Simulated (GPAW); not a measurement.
# Bands by layer and vacuum level of monolayer T-GeI2, part 3 of 3

Aim: the bands that angle-resolved photoemission would see on monolayer T-GeI2, and the vacuum level. Spin–orbit coupling is left out of the bands unless a step names it.

GPAW 26.7.0; DFT, PBEsol, PAW datasets of GPAW, plane waves, scalar-relativistic.

So far, gap on the k-mesh (eV): step 2 (the crystal that the slab is cut from) 1.78.

## 4. Layer-resolved bands, DOS and potential

The main run: bands along the zone's path, the DOS and the planar potential.

File run.py:

```python
import json
import numpy as np
from ase import Atoms
from ase.parallel import paropen
from gpaw import GPAW, PW, FermiDirac, Mixer, MixerDif, setup_paths

setup_paths.insert(0, '.')
atoms = Atoms(['I', 'Ge', 'I'],
              cell=[[4.13, 0.0, 0.0], [-2.065, 3.576685, 0.0], [0.0, 0.0, 18.395]],
              scaled_positions=[[0.333333, 0.666667, 0.596058], [-0.0, 0.0, 0.5], [0.666667, 0.333333, 0.403942]],
              pbc=(True, True, True))
params = dict(mode=PW(420),
              xc='PBEsol',
              kpts={'size': (6, 6, 1), 'gamma': True},
              occupations=FermiDirac(0.02),
              nbands=-8,
              maxiter=200,
              txt='gs.txt',
              mixer=Mixer(0.05, 8, 80))
atoms.calc = calc = GPAW(**params)
atoms.get_potential_energy()
ef = calc.get_fermi_level()
nk, ns = len(calc.get_ibz_k_points()), calc.get_number_of_spins()
out = dict(free=atoms.get_potential_energy(force_consistent=True), ef=ef, nel=calc.get_number_of_electrons(), cell=atoms.cell[:], frac=atoms.get_scaled_positions(wrap=False),
           eig=[[calc.get_eigenvalues(k, s) for k in range(nk)] for s in range(ns)], forces=atoms.get_forces(apply_constraint=False))
out['v'] = calc.get_electrostatic_potential().mean(axis=(0, 1))
out['site_potential'] = calc.get_atomic_electrostatic_potentials()
dos = calc.dos(shift_fermi_level=False)
e = ef + np.arange(-30, 12, 0.05)
out['e'], out['dos'] = e - ef, dos.raw_dos(e, width=0.12)
kpts = [[0.333333, 0.333333, 0.0], [0.316667, 0.316667, 0.0], [0.3, 0.3, 0.0], [0.283333, 0.283333, 0.0], ..., [0.35, 0.3, 0.0]]  # list cut here
bands = calc.fixed_density(kpts=kpts, symmetry='off', txt='bands.txt', convergence={'bands': -2})
out['band_e'] = [[bands.get_eigenvalues(k, s) for k in range(len(kpts))] for s in range(ns)]
bands.write('bands.gpw', mode='all')
with paropen('out.json', 'w') as f:
    json.dump(out, f, default=lambda a: a.tolist())
```

Started as:

```sh
$ gpaw-setup -f PBEsol I > setup.log
$ gpaw-setup -f PBEsol Ge > setup.log
$ OMP_NUM_THREADS=1 mpirun -n 4 gpaw python run.py > run.log
```

Numbers of over 12 decimals in the logs are rounded to 6 here.

The log of the run:

```text
__  _  _
 | _ |_)|_||  |
 |__||  | ||/\| - 26.7.0

units:  Angstrom and eV
cores:  4
OpenMP: True

Versions:

Paths:

Git-hashes:

OMP_NUM_THREADS: 1

Environment variables:
  GPAW_CPUPY:          False
  GPAW_DEBUG:          False
  GPAW_MPI_BACKEND:    cgpaw
  GPAW_MPI_OPTIONS:    None
  GPAW_NO_C_EXTENSION: False
  GPAW_NO_GPU_MPI:     False
  GPAW_TRACE:          False
  GPAW_USE_GPUS:       False

Input parameters:
  mode=PW(ecut=420.0),
  kpts=MonkhorstPack(size=(6, 6, 1), gamma=True),
  maxiter=200,
  mixer=Pulay(name='pulay', nmaxold=8, beta=0.05, weight=80, sigma=0.015, g_ss=None),
  nbands=-8,
  occupations=Occupations(name='fermi-dirac', width=0.02, fixmagmom=False),
  xc=XC(name='PBEsol')

Diagonalizing LCAO Hamiltonian
Converting LCAO to pw mode

         I

       Ge

             I

Atoms  # Å, Bohr magnetons
|   | symbol |         x |        y |         z |    initial magnetic moments |
|---|--------|-----------|----------|-----------|-----------------------------|
| 0 |      I | -0.000002 | 2.384458 | 10.964487 | ( 0.0000,  0.0000,  0.0000) |
| 1 |     Ge |  0.000000 | 0.000000 |  9.197500 | ( 0.0000,  0.0000,  0.0000) |
| 2 |      I |  2.065002 | 1.192227 |  7.430513 | ( 0.0000,  0.0000,  0.0000) |

Unit cell  # Å
| periodic |         x |        y |         z |   lengths |     angles |
|----------|-----------|----------|-----------|-----------|------------|
|      yes |  4.130000 | 0.000000 |  0.000000 |  4.130000 |  90.000000 |
|      yes | -2.065000 | 3.576685 |  0.000000 |  4.130000 |  90.000000 |
|      yes |  0.000000 | 0.000000 | 18.395000 | 18.395000 | 119.999999 |

Number of symmetries: 2
Symmetry operations  # r_c * U_cc + t_c -> r_c
|   | kind |            matrix            |
|---|------|------------------------------|
| 0 |  E   |  1, 0, 0,  0, 1, 0,  0, 0, 1 |
| 1 |  i   | -1, 0, 0,  0,-1, 0,  0, 0,-1 |

BZ-sampling:
  Number of BZ points: 36
  Number of IBZ points: 20

  Monkhorst-Pack size: [6, 6, 1]
  Monkhorst-Pack shift: [0.083333, 0.083333, 0.0]

K-points  # in reciprocal-cell coordinates
|     |                                coordinates |     weight |
|-----|--------------------------------------------|------------|
|   0 | (  0.00000000,   0.00000000,   0.00000000) | 0.02777778 |
|   1 | (  0.00000000,   0.16666667,   0.00000000) | 0.05555556 |
|   2 | (  0.00000000,   0.33333333,   0.00000000) | 0.05555556 |
|   3 | (  0.00000000,   0.50000000,   0.00000000) | 0.02777778 |
|   4 | (  0.16666667,  -0.33333333,   0.00000000) | 0.05555556 |
|   5 | (  0.16666667,  -0.16666667,   0.00000000) | 0.05555556 |
|   6 | (  0.16666667,   0.00000000,   0.00000000) | 0.05555556 |
|   7 | (  0.16666667,   0.16666667,   0.00000000) | 0.05555556 |
|   8 | (  0.16666667,   0.33333333,   0.00000000) | 0.05555556 |
|   9 | (  0.16666667,   0.50000000,   0.00000000) | 0.05555556 |
| ... |                                            |            |
|  19 | (  0.50000000,   0.50000000,   0.00000000) | 0.02777778 |

Plane wave coefficients: 5338
Cutoff: 420.0 eV

Spin-components: 1 (collinear spins)
Bands:           17
Projectors:      15
Spin-degeneracy: 2
Datatype:        complex128

  Storage: CPU
  Wave functions: 28_598_080 bytes (7_149_520 per core)
  Projectors: 37_009_280 bytes (9_252_320 per core)

Parallelization:
  kpt:    4
  domain: 1
  band:   1

Density:
  Valence electrons: 18.0
  Components: 1
  Grid points: [20 20 90]
  Charge: 0.0  # |e|

Potential:
  Grid points: [20 20 90]

species:
  I:
    name:    Iodine
    Z:       53.0
    valence: 7
    core:    46
    charge:  0.0  # [|e|]
    compensation charges:
      type: gauss
      rc: 0.37  # [Å]
      lmax: 2
    cutoffs:
      filter: 2.06  # [Å]
      core: 2.90  # [Å]
    projectors
    | kind |    occ | energy [eV] | rcut [Å] |
    |------|--------|-------------|----------|
    |   5s |  2.000 |     -17.423 |    1.164 |
    |   5p |  5.000 |      -7.100 |    1.164 |
    |    s |        |       9.788 |    1.164 |
    |    p |        |      20.112 |    1.164 |
    |    d |        |       0.000 |    1.164 |

    Using partial waves for I as LCAO basis

  Ge:
    name:    Germanium
    Z:       32.0
    valence: 4
    core:    28
    charge:  0.0  # [|e|]
    compensation charges:
      type: gauss
      rc: 0.32  # [Å]
      lmax: 2
    cutoffs:
      filter: 1.77  # [Å]
      core: 3.42  # [Å]
    projectors
    | kind |    occ | energy [eV] | rcut [Å] |
    |------|--------|-------------|----------|
    |   4s |  2.000 |     -11.738 |    1.005 |
    |   4p |  2.000 |      -3.898 |    1.005 |
    |    s |        |      15.473 |    1.005 |
    |    p |        |      23.314 |    1.005 |
    |    d |        |       0.000 |    1.005 |

    Using partial waves for Ge as LCAO basis

Reference energy: -443975.760505  # eV

eigensolver:
  PPCG
  Converge bands: occupied
  niter=2

density mixing:
  Pulay-Mixer
  Linear mixing parameters: 0.05
  Old densities: 8
  Fourier metric: weight=80, sigma=0.015

occupation numbers:
  Fermi-Dirac:
    width: 0.0200  # eV

poisson solver:
  ecut: 3360.0  # eV

xc functional:
  name: PBEsol with 2 nearest neighbor stencil

Initialization done in: 2.514 s

convergence criteria:
- Maximum [total energy] change in last 3 cyles: 0.0005 eV / valence electron
- Maximum integral of absolute [dens]ity change: 0.0001 electrons / valence electron
- Maximum integral of absolute [eigenst]ate change: 4e-08 eV^2 / valence electron
maximum number of iterations: 200

SCF iterations
|iter     |     time |      energy | eigst |  dens |
|---------|----------|-------------|-------|-------|
|iter:   1|       0s |   -9.375883 | -0.81 |       |
|iter:   2|       1s |   -9.370060 | -2.60 | -1.40 |
|iter:   3|       2s |   -9.344101 | -3.24 | -1.44 |
|iter:   4|       2s |   -9.342735 | -3.76 | -1.63 |
|iter:   5|       3s |   -9.340609c| -3.86 | -1.78 |
|iter:   6|       4s |   -9.341262c| -4.35 | -2.15 |
|iter:   7|       4s |   -9.340312c| -4.85 | -2.44 |
|iter:   8|       5s |   -9.340260c| -5.90 | -2.99 |
|iter:   9|       6s |   -9.340227c| -5.94 | -3.16 |
|iter:  10|       7s |   -9.340230c| -6.80 | -3.95 |
|iter:  11|       7s |   -9.340226c| -6.99 | -3.64 |
|iter:  12|       8s |   -9.340226c| -7.55c| -4.79c|

Converged in 12 steps
SCF loop duration: 8.154 s (0.679 s/step)
Energy contributions relative to reference atoms: (reference = -443975.760505)

Energy contributions:
  Kinetic:          14.860898
  Coulomb:         -15.084356
  Zero:             -0.031566
  External:          0.000000
  Xc:               -9.085202
  Entropy:          -0.000000
  Spinorbit:         0.000000
  ----------------------------
  Free energy:      -9.340226
  Extrapolated:     -9.340226

dipole moment: (-6.804388, -11.785545, 0.000735)  # |e|*Ang

Fermi level: -0.840
Eigenvalues  # (at kpt = [0.000, 0.000, 0.000])
| band index |      eig [eV] | occ [0-2] |
|------------|---------------|-----------|
|          0 |       -15.222 |     2.000 |
|          1 |       -14.452 |     2.000 |
|          2 |        -9.033 |     2.000 |
|          3 |        -4.135 |     2.000 |
|          4 |        -3.315 |     2.000 |
|          5 |        -3.315 |     2.000 |
|          6 |        -3.074 |     2.000 |
|          7 |        -3.074 |     2.000 |
|          8 |        -2.724 |     2.000 |
|          9 |        -0.043 |     0.000 |
|         10 |         0.533 |     0.000 |
|         11 |         0.533 |     0.000 |
|         12 |         2.879 |     0.000 |
|         13 |         3.227 |     0.000 |
|         14 |         3.904 |     0.000 |
|         15 |         4.542 |     0.000 |
|         16 |         5.408 |     0.000 |

Gap: 2.151 eV
Transition (v -> c):
  (s=0, k=5, n=8, [0.17, -0.17, 0.00]) -> (s=0, k=0, n=9, [0.00, 0.00, 0.00])
Direct/indirect transitions are different
Direct gap: 2.517 eV
Transition at: (s=0, k=5, n=8, [0.17, -0.17, 0.00])

Forces  # eV/Ang
|        x |        y |        z |
|----------|----------|----------|
|  0.00001 | -0.00000 | -0.01823 |  # I    0
|  0.00000 |  0.00000 |  0.00000 |  # Ge   1
| -0.00001 |  0.00000 |  0.01823 |  # I    2

Force computation time: 0.114  # s
```

Elapsed: 39 s, on 4 MPI ranks of Intel Xeon Platinum 8259CL at 2.50GHz (Skylake/Cascade Lake), shared host.

This step gave:

* Fermi energy: -0.8402 eV
* ionisation potential, upper face: 5.634 eV
* ionisation potential, lower face: 5.634 eV
* gap on the path: 2.109 eV

A(k,E), total over k along the path and E. Zero: valence-band maximum.

Values in eV⁻¹, 12 rows by 16 columns, each cell a mean:
```
0.76 0.67 0.47 0.32 0.27 0.30 0.39 0.34 0.28 0.34 0.44 0.70 0.87 0.55 0.45 0.74
1.91 1.83 1.86 1.87 1.39 0.70 0.43 0.50 1.22 1.68 1.83 1.87 1.85 2.19 2.22 1.94
0.28 0.47 0.69 0.86 1.43 2.10 2.20 2.23 1.59 1.07 0.90 0.87 0.88 0.55 0.32 0.27
0.09 0.10 0.12 0.14 0.18 0.27 0.47 0.35 0.23 0.17 0.13 0.13 0.12 0.11 0.09 0.09
0.12 0.14 0.18 0.25 0.35 0.32 0.24 0.27 0.33 0.21 0.13 0.11 0.10 0.10 0.12 0.12
0.86 0.90 0.92 0.91 0.94 1.21 1.52 1.41 1.18 1.11 0.79 0.38 0.31 0.52 0.84 0.86
1.12 1.07 1.13 1.58 1.94 2.55 3.21 2.96 2.06 1.55 1.83 2.16 2.11 1.83 1.24 1.13
1.06 1.19 1.62 1.49 2.04 1.85 1.04 1.34 2.09 2.04 1.64 1.51 1.57 1.18 1.07 1.05
1.45 1.58 1.50 1.65 0.78 0.19 0.14 0.15 0.42 1.03 1.01 0.99 1.02 1.44 1.68 1.47
1.42 1.16 0.74 0.24 0.10 0.06 0.06 0.06 0.08 0.19 0.70 0.88 0.85 0.89 1.07 1.39
0.13 0.12 0.09 0.06 0.04 0.04 0.03 0.03 0.04 0.05 0.09 0.15 0.20 0.18 0.14 0.13
0.05 0.05 0.04 0.03 0.03 0.02 0.02 0.02 0.02 0.03 0.04 0.04 0.05 0.05 0.05 0.05
```
Columns: k along the path (Å⁻¹) from 0 to 2.40; rows upwards: E (eV) from -6.35 to 4.84.

A(k,E), top over k along the path and E. Zero: valence-band maximum.

Ten even steps from '0' (0.01 eV⁻¹) to '9' (1.36 eV⁻¹), each cell a mean:
```
000000000000100000000112100000
222111000000000000000000000122
332333321000000012233333334333
112212222211111222222222232211
000000111232223211111111100000
000000000001110000000000000000
000000000000000000000000000000
000000000000000000000000000000
000000000000000000000000000000
001112222221112222100000000000
332221111123442222321100112233
111111234568986433345555431111
443334554355346653333444455444
223334334543224454432222222222
001232134100000122333333321100
123222430000000012111211234321
654332100000000000121000001346
111110000000000000001222222211
000000000000000000000001000000
000000000000000000000000000000
000000000000000000000000000000
000000000000000000000000000000
```
Columns: k along the path (Å⁻¹) from 0 to 2.40; rows upwards: E (eV) from -6.35 to 4.84.

A(k,E), middle over k along the path and E. Zero: valence-band maximum.

Ten even steps from '_' (0.00 eV⁻¹) to '@' (1.02 eV⁻¹), each cell a mean:
```
________________________________________....::::::..________
::::::::::....____________________....................::::::
##**++++++**++--::....________..--==++####%%%%%%############
====++++++++**####**++======++####**++++====----==++++++====
____....::::----++##@@@@@@@@%%**++==--::............________
__________________....::--::::....__________________________
____________________________________________________________
____________________________________________________________
____________________________________________________________
______........::::::::..__....::::..________________________
............________..::--::..____..::::..________..........
________________....::--==--::..______..::::::::::..________
....................--::..::----::::........................
................::--::......::--::::::::::..........____....
______........::--..__________..::....::::--------::..______
....::::::--==::________________..::............::----::....
++====----::..______________________..::..__________..--==++
........________________________________............::::....
____________________________________________________________
____________________________________________________________
____________________________________________________________
____________________________________________________________
```
Columns: k along the path (Å⁻¹) from 0 to 2.40; rows upwards: E (eV) from -6.35 to 4.84.

Peaks of A(k,E) at the labelled points: for each region the eleven nearest the zero at most, each over 6 % of that point's highest, and the highest may be left out; weight and spread sum the levels within three half widths or 0.3 eV, so near peaks share levels. Peaks of the spectral function, the first 40 of 51 rows:

| point | weight on | E (eV) | A (1/eV) | weight near the peak | rms spread of levels (eV) |
| --- | --- | --- | --- | --- | --- |
| K | total | -3.63 | 3.96 | 3 | 0.108 |
| K | total | -1.69 | 3.284 | 2 | 0 |
| K | total | -0.47 | 1.706 | 1 | 0 |
| K | total | 3.43 | 3.349 | 2 | 0 |
| K | total | 4.03 | 1.924 | 3 | 0.287 |
| K | top | -3.63 | 1.007 | 0.781 | 0.111 |
| K | top | -1.69 | 1.055 | 0.644 | 0 |
| K | top | -0.47 | 0.589 | 0.349 | 0 |
| K | top | 3.43 | 0.677 | 0.401 | 0 |
| K | top | 4.03 | 0.427 | 0.626 | 0.292 |
| K | middle | -3.65 | 0.771 | 0.513 | 0.071 |
| K | middle | -1.69 | 0.295 | 0.174 | 0 |
| K | middle | -0.47 | 0.283 | 0.169 | 0 |
| K | middle | 3.43 | 1.259 | 0.777 | 0 |
| K | middle | 4.01 | 0.356 | 0.919 | 0.22 |
| Γ | total | -1.93 | 1.926 | 1 | 0 |
| Γ | total | -0.93 | 5.054 | 5 | 0.217 |
| Γ | total | 2.17 | 1.995 | 3 | 0.271 |
| Γ | total | 2.71 | 3.401 | 3 | 0.271 |
| Γ | top | -1.93 | 0.555 | 0.287 | 0 |
| Γ | top | -0.93 | 1.588 | 1.459 | 0.193 |
| Γ | top | 2.15 | 0.334 | 0.442 | 0.28 |
| Γ | top | 2.71 | 0.475 | 0.442 | 0.28 |
| Γ | middle | -1.93 | 0.182 | 0.089 | 0 |
| Γ | middle | -1.11 | 0.541 | 0.596 | 0.268 |
| Γ | middle | -0.55 | 0.461 | 0.596 | 0.268 |
| Γ | middle | 2.73 | 1.533 | 1.102 | 0.201 |
| M | total | -4.25 | 1.665 | 1 | 0 |
| M | total | -2.77 | 2.137 | 2 | 0.176 |
| M | total | -2.47 | 2.201 | 2 | 0.176 |
| M | total | -1.71 | 2.128 | 2 | 0.263 |
| M | total | -1.15 | 3.291 | 3 | 0.271 |
| M | total | 2.83 | 1.855 | 1 | 0 |
| M | total | 3.53 | 3.333 | 2 | 0.015 |
| M | total | 4.77 | 1.698 | 1 | 0 |
| M | top | -4.25 | 0.435 | 0.261 | 0 |
| M | top | -2.77 | 0.57 | 0.513 | 0.176 |
| M | top | -2.47 | 0.561 | 0.513 | 0.176 |
| M | top | -1.71 | 0.692 | 0.7 | 0.262 |
| M | top | -1.15 | 1.033 | 0.962 | 0.27 |

From the valence-band maximum. Table of planar mean, electrostatic potential by z:

| z (Å) | planar mean, electrostatic potential (eV) |
| --- | --- |
| 0 | 5.63 |
| 1 | 5.63 |
| 2 | 5.63 |
| 3 | 5.63 |
| 4 | 5.63 |
| 5 | 5.60 |
| 6 | 4.87 |
| 7 | -6.37 |
| 8 | -4.49 |
| 9 | -7.37 |
| 10 | -1.01 |
| 11 | -13.8 |
| 12 | 3.17 |
| 13 | 5.51 |
| 14 | 5.63 |
| 15 | 5.63 |
| 16 | 5.63 |
| 17 | 5.63 |
| 18 | 5.63 |

The DOS has structure finer than the step of the table below, so its rows give means over 1 eV, whole bins alone (the curve runs from -14.3 to 6.2 eV). Peaks (eV: height): -12.0: 7.53, -7.6: 3.90, -3.2: 4.82, -2.8: 5.13, -1.7: 7.86, 3.6: 8.96, 5.6: 5.25.

The DOS by E, zero at the valence-band maximum; means over each step:

| E (eV) | DOS (states/eV/cell) |
| --- | --- |
| -13 | 0.634 |
| -12 | 3.37 |
| -11 | 0 |
| -10 | 0 |
| -9 | 0 |
| -8 | 0.855 |
| -7 | 1.14 |
| -6 | 0 |
| -5 | 6.5e-4 |
| -4 | 1.41 |
| -3 | 2.86 |
| -2 | 3.80 |
| -1 | 2.79 |
| 0 | 1.15 |
| 1 | 0 |
| 2 | 0.205 |
| 3 | 3.51 |
| 4 | 2.29 |
| 5 | 1.02 |

Electrostatic potential energy averaged over the atom's compensation charge by atom:

| atom | electrostatic potential energy averaged over the atom's compensation charge (eV) |
| --- | --- |
| I1 | -142 |
| Ge2 | -116 |
| I3 | -142 |

States with weight above 0.08 nearest the zero at K of the zone, within the window kept, -4.3 to 4.9 eV (levels that the program groups as degenerate share a row):

| E (eV) | weight, total | weight, top | weight, middle |
| --- | --- | --- | --- |
| -3.66 | 2.00 | 0.48 | 0.46 |
| -3.43 | 1.00 | 0.30 | 0.06 |
| -1.69 | 2.00 | 0.64 | 0.17 |
| -0.47 | 1.00 | 0.35 | 0.17 |
| 3.44 | 2.00 | 0.40 | 0.78 |
| 4.05 | 1.00 | 0.23 | 0.14 |

States with weight above 0.08 nearest the zero at Γ of the zone, within the window kept, -4.3 to 4.9 eV (levels that the program groups as degenerate share a row):

| E (eV) | weight, total | weight, top | weight, middle |
| --- | --- | --- | --- |
| -1.94 | 1.00 | 0.29 | 0.09 |
| -1.12 | 2.00 | 0.58 | 0.26 |
| -0.88 | 2.00 | 0.68 | 0.10 |
| -0.53 | 1.00 | 0.20 | 0.23 |
| 2.15 | 1.00 | 0.17 | 0.16 |
| 2.73 | 2.00 | 0.27 | 0.94 |

States with weight above 0.08 nearest the zero at M of the zone, within the window kept, -4.3 to 4.9 eV (levels that the program groups as degenerate share a row):

| E (eV) | weight, total | weight, top | weight, middle |
| --- | --- | --- | --- |
| -4.25 | 1.00 | 0.26 | 0.16 |
| -2.79 | 1.00 | 0.27 | 0.19 |
| -2.44 | 1.00 | 0.24 | 0.20 |
| -1.71 | 1.00 | 0.34 | 0.10 |
| -1.18 | 1.00 | 0.36 | 0.02 |
| -1.09 | 1.00 | 0.26 | 0.20 |
| 2.82 | 1.00 | 0.20 | 0.15 |
| 3.52 | 1.00 | 0.20 | 0.46 |
| 3.55 | 1.00 | 0.24 | 0.29 |
| 4.77 | 1.00 | 0.25 | 0.21 |

The largest force component on a free atom is 0.018 eV/Å, so the atoms are at rest for these settings too.

## 5. Results

| Item | Value |
| --- | --- |
| ionisation potential | 5.63 eV |
| electron affinity (Kohn–Sham) | 3.53 eV |

The valence top of monolayer T-GeI2 lies 5.63 eV below the vacuum and the lowest empty level 3.53 eV. The gap on the path is indirect, from a point between K and Γ to Γ. The scalar-relativistic gap is 0.32 eV wider than in the crystal as given, the usual direction, since the bands that disperse along the stacking narrow in few sheets; relaxation of the sheet may add to it. The in-plane lattice is the parent's, not this functional's own, and band edges are sensitive to such strain. Where the k-mesh misses a band edge that the path finds, ionisation potential and affinity are moved to the path's edges (step: bands). Spin–orbit coupling is left out, which matters for the heavy atoms here. The affinity uses the Kohn–Sham gap, which is too small, so the true affinity is lower and the true ionisation potential usually higher.

[Logs are printed without paths, hosts, clocks, repeated set-up lines and the standing remarks that a program may print on its own settings, such as how far it seeks lower states.]

[Hosts, paths, dates, database ids (printed as entryN), source tags and the programs' standing remarks are cut or masked in the printed files.]

[Maps of the electrostatic potential energy from the unnamed code leave out the sawtooth potential of an applied field or a dipole correction, so their vacuum need not be flat; work functions include it.]
